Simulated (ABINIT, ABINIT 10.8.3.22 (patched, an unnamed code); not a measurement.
**A GW run on AlAs (F-43m) in ABINIT, with inputs changed**

Aim: change inputs of a GW run on AlAs (F-43m) and see what moves.

Program: ABINIT 10.8.3.22 (patched build). Level of theory: LDA and many-body steps on it, plane waves. Results are calculated unless marked as measured.

## 1. The structure

Symmetry: F-43m, No. 216, cubic system. The conventional cell has a = 5.661 Å, b = 5.661 Å, c = 5.661 Å, α = 90.00°, β = 90.00°, γ = 90.00°. Al has 4 As at 2.45 Å nearest. Nearest to As lie 4 Al at 2.45 Å. Farther neighbours are not listed.

The cell and positions come from the Crystallography Open Database and are kept as given unless a step says otherwise.

## 2. Screening, 4×4×4 mesh, 39 bands, screening to 114.3 eV

This step: ABINIT 10.8.3.22 (patched build); RPA screening on LDA, plane waves, norm-conserving pseudopotentials.

The RPA dielectric matrix is built and inverted for each q.

run.abi reads:

```
acell 3*1.0 Angstrom
rprim 
  0.000000000000 2.830400000000 2.830400000000
  2.830400000000 0.000000000000 2.830400000000
  2.830400000000 2.830400000000 -0.000000000000
ntypat 2
znucl 13 33
natom 2
typat 1 2
xred 
  0.000000000000 0.000000000000 0.000000000000
  0.250000000000 0.250000000000 0.250000000000
pp_dirpath "pseudos"
pseudos "Al.upf, As.upf"
ecut 34
ngkpt 4 4 4
nshiftk 1
shiftk 0 0 0
kptopt 1
chksymbreak 0
istwfk *1
occopt 1
irdwfk 1
optdriver 3
nband 39
ecuteps 4.2
inclvkb 2
awtr 1
symchi 1
indata_prefix "in"
outdata_prefix "out"
tmpdata_prefix "tmp"
```

Run with:

```bash
$ abinit run.abi > log
```

What it wrote:

```text
.Version 10.8.3.22 of ABINIT. v10.8.2 released Aug 2026.

 Symmetries : space group F-4 3 m (#216); Bravais cF (face-center cubic)
[... echo of the input left out ...]
== DATASET  1 ==================================================================
-   mpi_nproc: 1, omp_nthreads: -1 (-1 if OMP is not activated)

--- !DatasetInfo
iteration_state: {dtset: 1, }
dimensions: {natom: 2, nkpt: 8, mband: 39, nsppol: 1, nspinor: 1, nspden: 1, mpw: 2914, }
cutoff_energies: {ecut:  34.0, pawecutdg:  -1.0, }
electrons: {nelect:   1.80000000E+01, charge:   0.00000000E+00, occopt:   1.00000000E+00, tsmear:   1.00000000E-02, }

 SCREENING: Calculation of the susceptibility and dielectric matrices

 Based on a program developped by R.W. Godby, V. Olevano, G. Onida, and L. Reining.
 Incorporated in ABINIT by V. Olevano, G.-M. Rignanese, and M. Torrent.
.Using double precision arithmetic ; gwpc =  8

[... cell and pseudopotentials left out ...]
--------------------------------------------------------------------------------

 ==== K-mesh for the wavefunctions ====
 Number of points in the irreducible wedge :     8
[... list of points left out ...]
 Together with 24 symmetry operations and time-reversal symmetry
 yields    64 points in the full Brillouin Zone.

 ==== Q-mesh for the screening function ====
 Number of points in the irreducible wedge :     8
[... list of points left out ...]
 Together with 24 symmetry operations and time-reversal symmetry
 yields    64 points in the full Brillouin Zone.

 setmesh: FFT mesh size selected  =    27x   27x   27
          total number of points  =        19683

 vcoul_init : cutoff-mode = AUXILIARY_FUNCTION
 q-points for optical limit:   1
     1)      0.000010    0.000020    0.000030

- screening: taking advantage of time-reversal symmetry
- Maximum band index for partially occupied states nbvw = 9
- Remaining bands to be divided among processors   nbcw = 30
- Number of bands treated by each node ~30

 Number of electrons calculated from density =   18.0000; Expected =   18.0000
 average of density, n =  0.058817
 r_s =    1.5952
 omega_plasma =   23.3941 [eV]

 calculating chi0 at frequencies [eV] :
  1    0.000000E+00    0.000000E+00
  2    0.000000E+00    2.339413E+01

--------------------------------------------------------------------------------
  q-point number  1        q = ( 0.000000, 0.000000, 0.000000) [r.l.u.]
--------------------------------------------------------------------------------
[... chi0 elements left out ...]
 For q-point:  0.000010 0.000020 0.000030
  dielectric constant =  15.6257
  dielectric constant without local fields =  17.5351

  Average fulfillment of the sum rule on Im[epsilon] for q-point    1 :     37.81  [%]
[... wings left out ...]
  q-point number  2        q = ( 0.250000, 0.000000, 0.000000) [r.l.u.]
--------------------------------------------------------------------------------
[... chi0 elements left out ...]
  Average fulfillment of the sum rule on Im[epsilon] for q-point    2 :     48.57  [%]

 [... 6 further q-points ...]
```

The job ended after 13 s (1 MPI rank of Arm Neoverse V2, shared host; peak memory 0.17 GiB).

Numbers from this step:

- ε∞ with local fields, on this mesh, along the program's q direction: 15.63
- the same without local fields: 17.54
- plasma frequency: 23.39 eV
- plane waves in the screening matrix: 137

Local fields lower ε∞ by 11 %. On a Γ-centred mesh this coarse the value itself is usually too large, while a short band sum pulls it down.

## 3. Base

The self-energy is evaluated for the states that the input lists, and the levels follow from it, in one-shot runs by the linearised quasiparticle equation.

This step: G0W0 on LDA, plane waves, norm-conserving pseudopotentials.

run.abi: that of step 2 with these lines changed.

```diff
@@ -23,8 +23,17 @@
 irdwfk 1
-optdriver 3
+optdriver 4
 nband 39
+gwcalctyp 0
+ecutsigx 34
+symsigma 1
+nkptgw 2
+kptgw 
+  0.0000000000 0.0000000000 0.0000000000
+  0.5000000000 0.5000000000 0.0000000000
+bdgw 
+  7 13
+  8 11
 ecuteps 4.2
-inclvkb 2
-awtr 1
-symchi 1
+irdscr 1
+ppmodel 1
 indata_prefix "in"
```

Run with:

```bash
$ abinit run.abi > log
```

What it wrote:

```text
.Version 10.8.3.22 of ABINIT. v10.8.2 released Aug 2026.

 Symmetries : space group F-4 3 m (#216); Bravais cF (face-center cubic)
[... echo of the input left out ...]
== DATASET  1 ==================================================================
-   mpi_nproc: 1, omp_nthreads: -1 (-1 if OMP is not activated)

--- !DatasetInfo
iteration_state: {dtset: 1, }
dimensions: {natom: 2, nkpt: 8, mband: 39, nsppol: 1, nspinor: 1, nspden: 1, mpw: 2914, }
cutoff_energies: {ecut:  34.0, pawecutdg:  -1.0, }
electrons: {nelect:   1.80000000E+01, charge:   0.00000000E+00, occopt:   1.00000000E+00, tsmear:   1.00000000E-02, }

 SIGMA: Calculation of the GW corrections

 Based on a program developped by R.W. Godby, V. Olevano, G. Onida, and L. Reining.
 Incorporated in ABINIT by V. Olevano, G.-M. Rignanese, and M. Torrent.
.Using double precision arithmetic ; gwpc =  8

[... cell and pseudopotentials left out ...]
--------------------------------------------------------------------------------

 ==== K-mesh for the wavefunctions ====
 Number of points in the irreducible wedge :     8
[... list of points left out ...]
 Together with 24 symmetry operations and time-reversal symmetry
 yields    64 points in the full Brillouin Zone.

 ==== Q-mesh for screening function ====
 Number of points in the irreducible wedge :     8
[... list of points left out ...]
 Together with 24 symmetry operations and time-reversal symmetry
 yields    64 points in the full Brillouin Zone.

 vcoul_init : cutoff-mode = AUXILIARY_FUNCTION
 q-points for optical limit:   1
     1)      0.000010    0.000020    0.000030
 setmesh: FFT mesh size selected  =    40x   40x   40
          total number of points  =        64000

 Number of electrons calculated from density =   18.0000; Expected =   18.0000
 average of density, n =  0.058817
 r_s =    1.5952
 omega_plasma =   23.3941 [eV]

 === KS Band Gaps ===
  >>>> For spin  1
   Minimum direct gap =   1.8347 [eV], located at k-point      :   0.0000  0.0000  0.0000
   Fundamental gap    =   1.3509 [eV], Top of valence bands at :   0.0000  0.0000  0.0000
                                       Bottom of conduction at :   0.5000  0.5000  0.0000
 SIGMA fundamental parameters:
 PLASMON POLE MODEL  1
 number of plane-waves for SigmaX                 2891
 number of plane-waves for SigmaC and W            137
 number of plane-waves for wavefunctions          2891
 number of bands                                    39
 number of independent spin polarizations            1
 number of spinorial components                      1
 number of k-points in IBZ                           8
 number of q-points in IBZ                           8
 number of symmetry operations                      24
 number of k-points in BZ                           64
 number of q-points in BZ                           64
 number of frequencies for dSigma/dE                 9
 frequency step for dSigma/dE [eV]                0.25
 number of omega for Sigma on real axis              0
 max omega for Sigma on real axis  [eV]           0.00
 zcut for avoiding poles [eV]                     0.10

 EPSILON^-1 parameters (SCR file):
 dimension of the eps^-1 matrix on file            137
 dimension of the eps^-1 matrix used               137
 number of plane-waves for wavefunctions          2891
 number of bands                                    39
 number of q-points in IBZ                           8
 number of frequencies                               2
 number of real frequencies                          1
 number of imag frequencies                          1

 matrix elements of self-energy operator (all in [eV])

 Perturbative Calculation

--- !SelfEnergy_ee
iteration_state: {dtset: 1, }
kpoint     : [   0.000,    0.000,    0.000, ]
spin       : 1
KS_gap     :    1.835
QP_gap     :    2.882
Delta_QP_KS:    1.048
data: !SigmaeeData |
     Band     E0 <VxcDFT>   SigX SigC(E0)      Z dSigC/dE  Sig(E)    E-E0       E
        7   3.709 -12.770 -15.317   1.955   0.785  -0.274 -13.235  -0.464   3.244
        8   3.709 -12.770 -15.317   1.955   0.785  -0.274 -13.235  -0.464   3.244
        9   3.709 -12.770 -15.317   1.955   0.785  -0.274 -13.235  -0.464   3.244
       10   5.544 -11.842  -7.656  -3.450   0.792  -0.263 -11.259   0.583   6.127
       11   7.973  -9.499  -4.835  -3.984   0.785  -0.274  -8.965   0.534   8.507
       12   7.973  -9.499  -4.835  -3.984   0.785  -0.274  -8.965   0.534   8.507
       13   7.973  -9.499  -4.835  -3.984   0.785  -0.274  -8.965   0.534   8.507

--- !SelfEnergy_ee
iteration_state: {dtset: 1, }
kpoint     : [   0.500,    0.500,    0.000, ]
spin       : 1
KS_gap     :    3.523
QP_gap     :    4.501
Delta_QP_KS:    0.978
data: !SigmaeeData |
     Band     E0 <VxcDFT>   SigX SigC(E0)      Z dSigC/dE  Sig(E)    E-E0       E
        8   1.536 -11.442 -14.619   2.413   0.770  -0.298 -12.031  -0.589   0.947
        9   1.536 -11.442 -14.619   2.413   0.770  -0.298 -12.031  -0.589   0.947
       10   5.060  -8.534  -4.576  -3.472   0.801  -0.248  -8.145   0.389   5.449
       11   5.922  -9.156  -5.076  -3.452   0.798  -0.252  -8.655   0.501   6.423

== END DATASET(S) ==============================================================
================================================================================

 -outvars: echo values of variables after computation  --------
           etotal      0.0000000000E+00
            nband          39
             nkpt           8
          spgroup         216
 [... the other variables as echoed above ...]

 Calculation completed.
```

Run time: 5.7 s. Hardware: 1 MPI rank; peak memory 0.18 GiB.

Numbers from this step:

| Quantity | Value |
| --- | --- |
| G0W0 gap on the points computed | 2.205 eV |
| starting gap on the mesh | 1.351 eV |
| k of the valence top | 0, 0, 0 |
| k of the conduction bottom | 0.5, 0.5, 0 |
| Z at the valence top | 0.785 |
| Z at the conduction bottom | 0.801 |
| least direct G0W0 gap on the computed points | 2.883 eV |

The gap on the mesh goes from 1.35 eV to 2.20 eV, a correction of +0.85 eV.

## 4. Screening cutoff above the file's

run.abi: that of step 3 with these lines changed.

```diff
@@ -35,3 +35,3 @@
   8 11
-ecuteps 4.2
+ecuteps 16.8
 irdscr 1
```

Run with:

```bash
$ abinit run.abi > log
```

What it wrote:

```text
.Version 10.8.3.22 of ABINIT. v10.8.2 released Aug 2026.

 Symmetries : space group F-4 3 m (#216); Bravais cF (face-center cubic)
[... echo of the input left out ...]
== DATASET  1 ==================================================================
-   mpi_nproc: 1, omp_nthreads: -1 (-1 if OMP is not activated)

--- !DatasetInfo
iteration_state: {dtset: 1, }
dimensions: {natom: 2, nkpt: 8, mband: 39, nsppol: 1, nspinor: 1, nspden: 1, mpw: 2914, }
cutoff_energies: {ecut:  34.0, pawecutdg:  -1.0, }
electrons: {nelect:   1.80000000E+01, charge:   0.00000000E+00, occopt:   1.00000000E+00, tsmear:   1.00000000E-02, }

 SIGMA: Calculation of the GW corrections

 Based on a program developped by R.W. Godby, V. Olevano, G. Onida, and L. Reining.
 Incorporated in ABINIT by V. Olevano, G.-M. Rignanese, and M. Torrent.
.Using double precision arithmetic ; gwpc =  8

[... cell and pseudopotentials left out ...]
--------------------------------------------------------------------------------

 ==== K-mesh for the wavefunctions ====
 Number of points in the irreducible wedge :     8
[... list of points left out ...]
 Together with 24 symmetry operations and time-reversal symmetry
 yields    64 points in the full Brillouin Zone.

 ==== Q-mesh for screening function ====
 Number of points in the irreducible wedge :     8
[... list of points left out ...]
 Together with 24 symmetry operations and time-reversal symmetry
 yields    64 points in the full Brillouin Zone.

 vcoul_init : cutoff-mode = AUXILIARY_FUNCTION
 q-points for optical limit:   1
     1)      0.000010    0.000020    0.000030
 setmesh: FFT mesh size selected  =    40x   40x   40
          total number of points  =        64000

 Number of electrons calculated from density =   18.0000; Expected =   18.0000
[...]
number of omega for Sigma on real axis              0
 max omega for Sigma on real axis  [eV]           0.00
 zcut for avoiding poles [eV]                     0.10

 EPSILON^-1 parameters (SCR file):
 dimension of the eps^-1 matrix on file            137
 dimension of the eps^-1 matrix used               137
 number of plane-waves for wavefunctions          2891
 number of bands                                    39
 number of q-points in IBZ                           8
 number of frequencies                               2
 number of real frequencies                          1
 number of imag frequencies                          1

 matrix elements of self-energy operator (all in [eV])

 Perturbative Calculation

--- !SelfEnergy_ee
iteration_state: {dtset: 1, }
kpoint     : [   0.000,    0.000,    0.000, ]
spin       : 1
KS_gap     :    1.835
QP_gap     :    2.882
Delta_QP_KS:    1.048
data: !SigmaeeData |
     Band     E0 <VxcDFT>   SigX SigC(E0)      Z dSigC/dE  Sig(E)    E-E0       E
        7   3.709 -12.770 -15.317   1.955   0.785  -0.274 -13.235  -0.464   3.244
        8   3.709 -12.770 -15.317   1.955   0.785  -0.274 -13.235  -0.464   3.244
        9   3.709 -12.770 -15.317   1.955   0.785  -0.274 -13.235  -0.464   3.244
[...]
--- !SelfEnergy_ee
iteration_state: {dtset: 1, }
kpoint     : [   0.500,    0.500,    0.000, ]
spin       : 1
KS_gap     :    3.523
QP_gap     :    4.501
Delta_QP_KS:    0.978
data: !SigmaeeData |
     Band     E0 <VxcDFT>   SigX SigC(E0)      Z dSigC/dE  Sig(E)    E-E0       E
[...]
10   5.060  -8.534  -4.576  -3.472   0.801  -0.248  -8.145   0.389   5.449
       11   5.922  -9.156  -5.076  -3.452   0.798  -0.252  -8.655   0.501   6.423

== END DATASET(S) ==============================================================
================================================================================

 -outvars: echo values of variables after computation  --------
           etotal      0.0000000000E+00
            nband          39
             nkpt           8
          spgroup         216
 [... the other variables as echoed above ...]

 Calculation completed.
```

Run time: 5.7 s. Hardware: 1 MPI rank; peak memory 0.18 GiB.

The run ended normally, though the input holds a fault or crude settings.

The fault put into this input: screening cutoff above the file's. It printed a gap of 2.20 eV, the value of the sound run: the program fell back on what its files hold, so an unchanged gap is no proof of convergence.

## 5. The runs together

Times are wall times on 1 MPI rank of Arm Neoverse V2, shared host, good to a factor of about two. A run's time includes the screening step that it read.

```
 run   mesh  bands  screening cutoff (eV)  DFT gap (eV)  gap on the mesh (eV)  direct (eV)  ε∞ used  time
base  4×4×4     39                  114.3         1.351                 2.205        2.883    15.63  18 s
```

## 6. Summary of results

```yaml
base: 2.205 eV
known_limits: not at the basis limit; exchange with frozen shells missing; no spin-orbit coupling; coarse k mesh
```

**Reading.** Bands and cutoff are finite, so the gap is not at the basis limit. The miss can reach some tenths of an eV and take either sign; the mesh is an error of its own. In the G0W0 run levels were corrected at 2 k points alone, so a gap called «on the mesh» is the least over those, and an edge elsewhere would be missed. The 4×4×4 mesh is coarse for this cell, which bears on the long-range parts of exchange and screening. The norm-conserving file of at least one element keeps a d shell over frozen s and p shells of the same row. Exchange with those shells is missing from the self-energy, an error of 0.3 to 0.9 eV in cases checked, whose sign depends on which edge lies on those atoms. The many-body steps are scalar-relativistic: spin-orbit coupling is not in them.

[Paths, hosts, dates, memory and timing lines, banners, echoed tables and standing remarks are left out of the program output.]

[Logs are printed without paths, hosts, clocks, repeated set-up lines and the standing remarks that a program may print on its own settings, such as how far it seeks lower states.]

[Runs of the session that timed out or met a known fault of the program may be left out.]

[Hosts, paths, dates, database ids (printed as entryN), source tags and the programs' standing remarks are cut or masked in the printed files.]

[G0W0 gaps are taken among the corrected bands and points alone; a level outside them can change the order at an edge.]

[Where the unnamed code stands beside ABINIT at settings called matched, ABINIT's density can come from a denser mesh and the files from another edition; pairs whose starting gaps differed by over 0.03 eV were left out, so agreement reads better than it is.]
